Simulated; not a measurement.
# From HSE06 to G0W0: Si2N2O (Sinoite)

Wanted: the gap of Si2N2O (Sinoite) with a many-body correction, and the time that it takes.

Program: the unnamed code. Level of theory: HSE06, then G0W0 on it, plane waves, PAW. Results are calculated unless marked as measured.

## (1) Starting point

The structure is orthorhombic, space group Cmc2_1 (No. 36). Conventional cell: a = 8.869 Å, b = 5.493 Å, c = 4.849 Å, α = 90.00°, β = 90.00°, γ = 90.00°. Si has 1 O at 1.62 Å and 3 N at 1.72 Å nearest. Nearest to N lie 3 Si at 1.72 Å. Nearest to O lie 2 Si at 1.62 Å. Farther neighbours and most contacts between anions are not listed.

Coordinates:

```cif
data_structure
_symmetry_space_group_name_H-M 'Cmc2_1'
_symmetry_Int_Tables_number 36
_cell_length_a 8.8690
_cell_length_b 5.4930
_cell_length_c 4.8490
_cell_angle_alpha 90.000
_cell_angle_beta 90.000
_cell_angle_gamma 90.000
_cell_volume 236.23
loop_
_atom_site_label
_atom_site_type_symbol
_atom_site_symmetry_multiplicity
_atom_site_Wyckoff_symbol
_atom_site_fract_x
_atom_site_fract_y
_atom_site_fract_z
_atom_site_occupancy
Si1 Si 8 b 0.17712 0.84974 0.72439 1
N1 N 8 b 0.21948 0.87648 0.38023 1
O1 O 4 a 0.50000 0.29221 0.77477 1
```

Geometry: measured cell, ions relaxed with LDA. The runs that relaxed it are not among those shown.

The logs state that the PAW files were generated under PBE.

## (2) The starting point: HSE06

HSE06 mixes in a quarter of exact exchange at short range.

This step: DFT, HSE06, plane waves, PAW; PAW set soft_1.

File input.yaml:

```yaml
crystal:
  lattice:
    - [4.4345, -2.7465, 0.0]
    - [4.4345, 2.7465, 0.0]
    - [0.0, 0.0, 4.849]
  atoms:
    - { symbol: Si, position: [0.0268637667, 0.3273850703, 0.2756089553] }
    - { symbol: Si, position: [0.9731362333, 0.6726149297, 0.7756089553] }
    - { symbol: Si, position: [0.6726149297, 0.9731362333, 0.2756089553] }
    - { symbol: Si, position: [0.3273850703, 0.0268637667, 0.7756089553] }
    - { symbol: "N", position: [0.0959594669, 0.3430010005, 0.6197741386] }
    - { symbol: "N", position: [0.9040405331, 0.6569989995, 0.1197741386] }
    - { symbol: "N", position: [0.6569989995, 0.9040405331, 0.6197741386] }
    - { symbol: "N", position: [0.3430010005, 0.0959594669, 0.1197741386] }
    - { symbol: O, position: [0.7922063002, 0.2077936998, 0.2252338121] }
    - { symbol: O, position: [0.2077936998, 0.7922063002, 0.7252338121] }
kpoints:
  mp_grid: { grid: [4, 4, 4] }
  band_path:
    path:
      - [0.0, 0.0, 0.0]
      - [0.5, 0.5, 0.0]
      - [0.65410192, 0.34589808, 0.0]
      - [0.34589808, -0.34589808, 0.0]
      - [0.0, 0.0, -0.5]
      - [0.34589808, -0.34589808, -0.5]
      - [0.65410192, 0.34589808, -0.5]
      - [0.5, 0.5, -0.5]
    npoints: 1
hamiltonian:
  xc: hse06
  pseudopotentials: { kind: paw, paw: { folder: soft_1 } }
scf:
  occupations: { method: fixed }
  n_extra_bands: 7
output:
  eigenvalues: true
```

The run is started by

```bash
> dft run input.yaml --threads 3 --pin off --max-ram 92160MiB --backend cuda --events-out ev --progress --plain --runs-dir out --devices 1 --max-vram 13GiB
```

Numbers of over 12 decimals in the logs are rounded to 6 here.

Output:

```text
scf.n_extra_bands = 7 over 24 filled bands (N_el = 48.0): the run solves 31 bands
GPUs: using 1 of 1 available (devices: 1).
Engine: dft, x86_64-unknown-linux-gnu
Pseudopotentials: kind: paw
Pseudopotential: Si, paw, valence charge 4, recommended cutoff 420 eV (normal), soft_1/Si.paw
Pseudopotential: N, paw, valence charge 5, recommended cutoff 420 eV (normal), soft_1/N.paw
Pseudopotential: O, paw, valence charge 6, recommended cutoff 420 eV (normal), soft_1/O.paw
Functional definition: HSE06
  parameter a = 0.25
  parameter omega = 0.11/bohr
  exchange = pbe_x - a*pbe_x_sr(omega) + a*exact_x_sr(omega)
  correlation = pbe_c
davidson cushion auto → on  (no smearing: the cushion is to keep the highest requested band from converging to the state above it; pin scf.eigensolver.cushion to override)
device memory: the entry about to start is reckoned to put 1.2 GiB on a device that reports 35.7 GiB free (of which the cap on the GPU budget leaves the run 13.0 GiB)
GPU FFT provider: cuFFT
GPU libraries: cuBLAS 13.8.2, cuFFT 12.4.0, cuSOLVER 12.3.4
Crystal: 10 atoms, lattice volume = 118.115 Å³
Basis set: ecut = 420 eV, 2291 PW (Γ)
Bands: 31, of which v1, the nominal top of the filled ones, is band 24 counted from 1 (23 counted from 0)
Symmetry: 4 space group operations
Space group: Cmc21 (ITA 36), of the structure as read, at distance tolerance 4.9e-5 Å
k-points: 21 of 64 (time reversal used)
Non-local potential: Si, projectors of the file, l = 0: 2, l = 1: 2, l = 2: 1
Non-local potential: N, projectors of the file, l = 0: 2, l = 1: 2, l = 2: 1
Non-local potential: O, projectors of the file, l = 0: 2, l = 1: 2, l = 2: 1
PAW form: soft (Blöchl's): semilocal exchange-correlation on the pseudo side does not see the compensation charge
PAW frozen core: Si, regenerated for the run's functional, and the local potential with it (the file was generated under x = pbe(κ = 0.804, μ = 0.219515), c = pbe(β = 0.066725))
PAW frozen core: N, regenerated for the run's functional, and the local potential with it (the file was generated under x = pbe(κ = 0.804, μ = 0.219515), c = pbe(β = 0.066725))
PAW frozen core: O, regenerated for the run's functional, and the local potential with it (the file was generated under x = pbe(κ = 0.804, μ = 0.219515), c = pbe(β = 0.066725))
PAW one-centre angular grid: Si, 110 points (default); XC on 64 Gauss nodes
PAW one-centre angular grid: N, 110 points (default); XC on 64 Gauss nodes
PAW one-centre angular grid: O, 110 points (default); XC on 96 Gauss nodes
Initial density: superposition of atomic densities (chi_scale 0.1, normalization cell, long waves kept (reshape's long-wave potential 0.08 eV rms))
Initial wavefunctions: pseudopotential atomic-orbital guess
GPU buffer pool allocated for 46656 grid points (all kernels)
GPU transforms: local potential and band sums: pruned to the plane-wave sphere, on 36×36×36
Functional: x = pbe(κ = 0.804, μ = 0.219515), c = pbe(β = 0.066725), warm-up for x = pbe(κ = 0.804, μ = 0.219515) + 0.25 (exact − pbe) at short range (hse, ω = 0.207870 Å⁻¹), c = pbe(β = 0.066725); HSE06 as pw.x's `hse` composes it (authors' and Libxc's form: `xc: wpbeh`)
SCF iter   1: F=—  HF=-5233.913686 eV  |F-HF|=—  |Δ(HF+E_count)|=         —  Δρ=1.49e-1  dr2=2.82e1  ethr=1.00e-1  ⟨swp⟩=4.8  Hψ=2476  notcnv=0
preconditioner: auto → none  [insulator: Δε(μ)=6.240 eV  Ē_g=15.596 eV  n_scr=22 (ndim 8)  ℏωp=23.7 eV  f_vac=0.035]
SCF iter   2: F=—  HF=-5226.016778 eV  |F-HF|=—  |Δ(HF+E_count)|=    7.90e0  Δρ=6.99e-2  dr2=3.25e0  ethr=5.88e-2  ⟨swp⟩=3.7  Hψ=1914  notcnv=0  defer=1
SCF iter   3: F=—  HF=-5225.238545 eV  |F-HF|=—  |Δ(HF+E_count)|=   7.78e-1  Δρ=2.54e-2  dr2=3.39e-1  ethr=6.77e-3  ⟨swp⟩=3.0  Hψ=1777  notcnv=0
SCF iter   4: F=—  HF=-5225.307957 eV  |F-HF|=—  |Δ(HF+E_count)|=   6.94e-2  Δρ=1.61e-2  dr2=2.55e-1  ethr=7.06e-4  ⟨swp⟩=4.1  Hψ=1981  notcnv=0  defer=1
iter 5 solved again at ethr=7.91e-6 eV; its pass at ethr=5.31e-4 eV (dr2=3.79e-3 eV) is discarded
SCF iter   5: F=—  HF=-5225.243630 eV  |F-HF|=—  |Δ(HF+E_count)|=   6.43e-2  Δρ=1.94e-3  dr2=3.66e-3  ethr=7.91e-6  ⟨swp⟩=4.9  Hψ=3704  notcnv=0
SCF iter   6: F=-5225.241839 eV  HF=-5225.242783 eV  |F-HF|=9.44e-4  |Δ(HF+E_count)|=   8.47e-4  Δρ=1.44e-3  dr2=1.47e-3  ethr=7.63e-6  ⟨swp⟩=4.1  Hψ=2217  notcnv=0
SCF 1 stopped early in 6 iterations: F = -5225.241839 eV  dr2 = 1.47e-3
  greatest PAW one-centre occupation: 0.862 electrons in one spin orbital (limit 2), on the O atom at site 9 (counted from 0), in its partial waves of l = 0
device memory: the entry about to start is reckoned to put 1.8 GiB (of the 1.9 GiB reckoned in all, the device holds 0.1 GiB already) on a device that reports 35.6 GiB free (of which the cap on the GPU budget leaves the run 12.9 GiB)
GPU FFT provider: cuFFT
GPU libraries: cuBLAS 13.8.2, cuFFT 12.4.0, cuSOLVER 12.3.4
Initial density: handed on by an earlier stage of this run
Initial wavefunctions: those handed on with the density
GPU buffer pool allocated for 46656 grid points (all kernels)
GPU transforms: local potential and band sums: pruned to the plane-wave sphere, on 36×36×36
Functional: x = pbe(κ = 0.804, μ = 0.219515) + 0.25 (exact − pbe) at short range (hse, ω = 0.207870 Å⁻¹), c = pbe(β = 0.066725); HSE06 as pw.x's `hse` composes it (authors' and Libxc's form: `xc: wpbeh`)
Exchange kernel: α = 0.2500, screened, ω = 0.2079 Å⁻¹, Wigner–Seitz truncation, v(0) = 1045.3905 eV·Å³, q-mesh 4×4×4, nearest image of the exchange supercell L = 19.40 Å, pair-density grid 24×24×24, without the augmentation charges, whose exchange is taken in its separable form by FFT convolution over the k-point mesh (sized by the pseudopotential files, 32×32×36 at the most), smooth part of the exact exchange by density-matrix convolution in up to 2.99 GiB of GPU memory as planned if the GPU has room (build and FFT work areas not counted)
Frozen-core exchange: fock
SCF iter   1: F=—  HF=-5227.294026 eV  |F-HF|=—  |Δ(HF+E_count)|=         —  Δρ=7.40e-3  dr2=3.41e-2  ethr=3.05e-5  ⟨swp⟩=7.5  Hψ=3158  notcnv=0
preconditioner: auto → none  [insulator: Δε(μ)=6.574 eV  Ē_g=16.745 eV  n_scr=22 (ndim 8)  ℏωp=23.7 eV  f_vac=0.099]
SCF iter   2: F=—  HF=-5227.283952 eV  |F-HF|=—  |Δ(HF+E_count)|=   1.01e-2  Δρ=3.86e-3  dr2=1.03e-2  ethr=3.05e-5  ⟨swp⟩=3.4  Hψ=1926  notcnv=0
SCF iter   3: F=—  HF=-5227.280361 eV  |F-HF|=—  |Δ(HF+E_count)|=   3.59e-3  Δρ=7.36e-4  dr2=1.69e-3  ethr=1.51e-5  ⟨swp⟩=3.0  Hψ=1879  notcnv=0
SCF iter   4: F=—  HF=-5227.297142 eV  |F-HF|=—  |Δ(HF+E_count)|=   1.68e-2  Δρ=7.97e-4  dr2=7.86e-4  ethr=4.40e-7  ⟨swp⟩=5.0  Hψ=2861  notcnv=0
SCF iter   5: F=—  HF=-5227.296873 eV  |F-HF|=—  |Δ(HF+E_count)|=   2.69e-4  Δρ=7.15e-5  dr2=2.44e-5  ethr=4.40e-7  ⟨swp⟩=4.0  Hψ=2134  notcnv=0
SCF iter   6: F=-5227.297061 eV  HF=-5227.297068 eV  |F-HF|=6.67e-6  |Δ(HF+E_count)|=   1.95e-4  Δρ=9.09e-5  dr2=9.78e-6  ethr=1.16e-8  ⟨swp⟩=6.2  Hψ=2895  notcnv=0  defer=6
SCF 2 stopped early in 6 iterations: F = -5227.297061 eV  dr2 = 9.78e-6
  greatest PAW one-centre occupation: 0.865 electrons in one spin orbital (limit 2), on the O atom at site 9 (counted from 0), in its partial waves of l = 0
hybrid outer 1: dexx = +1.821e-2 eV, tail = 3.94e-5 eV
GPU FFT provider: cuFFT
GPU libraries: cuBLAS 13.8.2, cuFFT 12.4.0, cuSOLVER 12.3.4
GPU buffer pool allocated for 46656 grid points (all kernels)
GPU transforms: local potential and band sums: pruned to the plane-wave sphere, on 36×36×36
Exchange kernel: α = 0.2500, screened, ω = 0.2079 Å⁻¹, Wigner–Seitz truncation, v(0) = 1045.3905 eV·Å³, q-mesh 4×4×4, nearest image of the exchange supercell L = 19.40 Å, pair-density grid 24×24×24, without the augmentation charges, whose exchange is taken in its separable form by FFT convolution over the k-point mesh (sized by the pseudopotential files, 32×32×36 at the most), smooth part of the exact exchange by density-matrix convolution in up to 2.99 GiB of GPU memory as planned if the GPU has room (build and FFT work areas not counted)
Frozen-core exchange: fock
SCF iter   1: F=—  HF=-5227.296995 eV  |F-HF|=—  |Δ(HF+E_count)|=         —  Δρ=2.51e-5  dr2=2.22e-7  ethr=4.10e-7  ⟨swp⟩=3.3  Hψ=1516  notcnv=0
preconditioner: auto → none  [insulator: Δε(μ)=6.623 eV  Ē_g=16.747 eV  n_scr=22 (ndim 8)  ℏωp=23.7 eV  f_vac=0.104]
SCF iter   2: F=-5227.296995 eV  HF=-5227.296995 eV  |F-HF|=7.46e-9  |Δ(HF+E_count)|=   6.68e-7  Δρ=9.65e-6  dr2=9.17e-8  ethr=3.64e-10  ⟨swp⟩=6.9  Hψ=2958  notcnv=0  defer=37
SCF 3 converged in 2 iterations: F = -5227.296995 eV  dr2 = 9.17e-8
hybrid outer 2: dexx = +4.448e-7 eV, tail = 2.05e-7 eV, Δε = 2.59e-3 eV (about 2.60e-4 eV left of the loop's levels)
device memory: the entry about to start is reckoned to put 0.6 GiB on a device that reports 35.6 GiB free (of which the cap on the GPU budget leaves the run 13.0 GiB)
NSCF: frozen V_eff on 8 k-points
hybrid SCF converged: 2 outer / 8 inner (+6 warm-up), last move |dexx| = 4.45e-7 eV, tail = 2.05e-7 eV
Stability not checked: this state was not tested for a lower state beside it, because the functional holds exact exchange (a hybrid, or Hartree-Fock), whose exchange loop this test does not read (fock_operator; see scf.lower_state_search)
Free energy (F): -5227.296996 eV
Frozen-core exchange: fock
Harris-Foulkes:  -5227.296996 eV  (|F-HF|=7.46e-9)
Internal energy: -5227.296996 eV  (E = F + TS)
E sigma→0 (E₀):  -5227.296996 eV
Fermi energy:    4.501214 eV
--- Per-component energies (eV) ---
  E_band       = -157.370159
  E_kinetic    = 1062.977290
  E_local      = -2203.916510  (includes V_loc(G=0)·N_el)
  E_nonlocal   = 322.836380
  E_hartree    = 803.877102
  E_xc         = -497.289294
  E_vxc        = -550.864534  (∫ρ·V_xc dr)
  E_exx        = -121.146124  (= α·E_x^exact, valence–valence)
  E_paw        = -2888.771906  (= ΣΔE_a)
  E_vpaw       = -153.863420  (= ΣTr[D̂ρ^β])
  E_aug_tail   = 0.005387  (compensation charges beyond the density's cutoff)
  E_ewald      = -1705.490949
  E_core_change = -0.378372  (= ΣΔE_core)
  E_smearing   = -0.000000  (= −TS)
  E_closure    = -0.000000  (closes the sum)
  Σ components = -5227.296996   (vs F -5227.296996, Δ=-9.09e-13)
--- Band table (eV; the first three rows and the last of 21) ---
  k-point 0: bands = [... 20 lower, 2.6640, 3.3348, 3.6464, 4.5012, 11.1243, 12.6349, 12.6909, 13.5136, ... 3 higher]
  k-point 1: bands = [... 20 lower, 2.5602, 3.2149, 3.8587, 4.4250, 11.8444, 12.6376, 13.1074, 13.2220, ... 3 higher]
  k-point 2: bands = [... 20 lower, 2.9351, 2.9351, 4.2445, 4.2445, 11.9883, 11.9883, 12.6544, 12.6544, ... 3 higher]
  k-point 20: bands = [... 20 lower, 2.7222, 2.7222, 3.8302, 3.8302, 12.2268, 12.2268, 13.2337, 13.2337, ... 3 higher]
```

The job ended after 34 s (1 × NVIDIA H100 80GB HBM3 (shared by 6 runs) with 3 threads of AMD EPYC 7R13 (Zen 3), shared host; peak memory 1.3 GiB).

The column dr2 measures how far the density is from self-consistency, as an energy; F and HF (Harris–Foulkes) agree once it is small.

This step gave:

| Quantity | Value |
| --- | --- |
| gap | 6.623 eV |
| valence top at | Γ |
| conduction bottom at | Γ |
| least direct gap | 6.623 eV |
| exact-exchange fraction | 0.25 |

Over mesh and listed points the gap is 6.623 eV, direct, at k = Γ.

(Continued in part 2 of 2.)

[Paths, hosts, dates, memory and timing lines, banners, echoed tables and standing remarks are left out of the program output.]

[Logs are printed without paths, hosts, clocks, repeated set-up lines and the standing remarks that a program may print on its own settings, such as how far it seeks lower states.]

[Runs of the session that timed out or met a known fault of the program may be left out.]

[Cells called generated may have been cut or substituted from an entry of the Crystallography Open Database or the Materials Project.]

[Hosts, paths, dates, database ids (printed as entryN), source tags and the programs' standing remarks are cut or masked in the printed files.]

[Where an RPA ε∞ is given, it is that of the G0W0 mesh and is not shown converged in it. Names of k-points follow the symmetry that the program found, which can be lower than the space group named. Band edges on a path are those of the sampled points; other points can move an edge, and change direct to indirect where valleys lie close.]

[Hybrid gaps are those of their k-mesh and are not shown converged in it.]
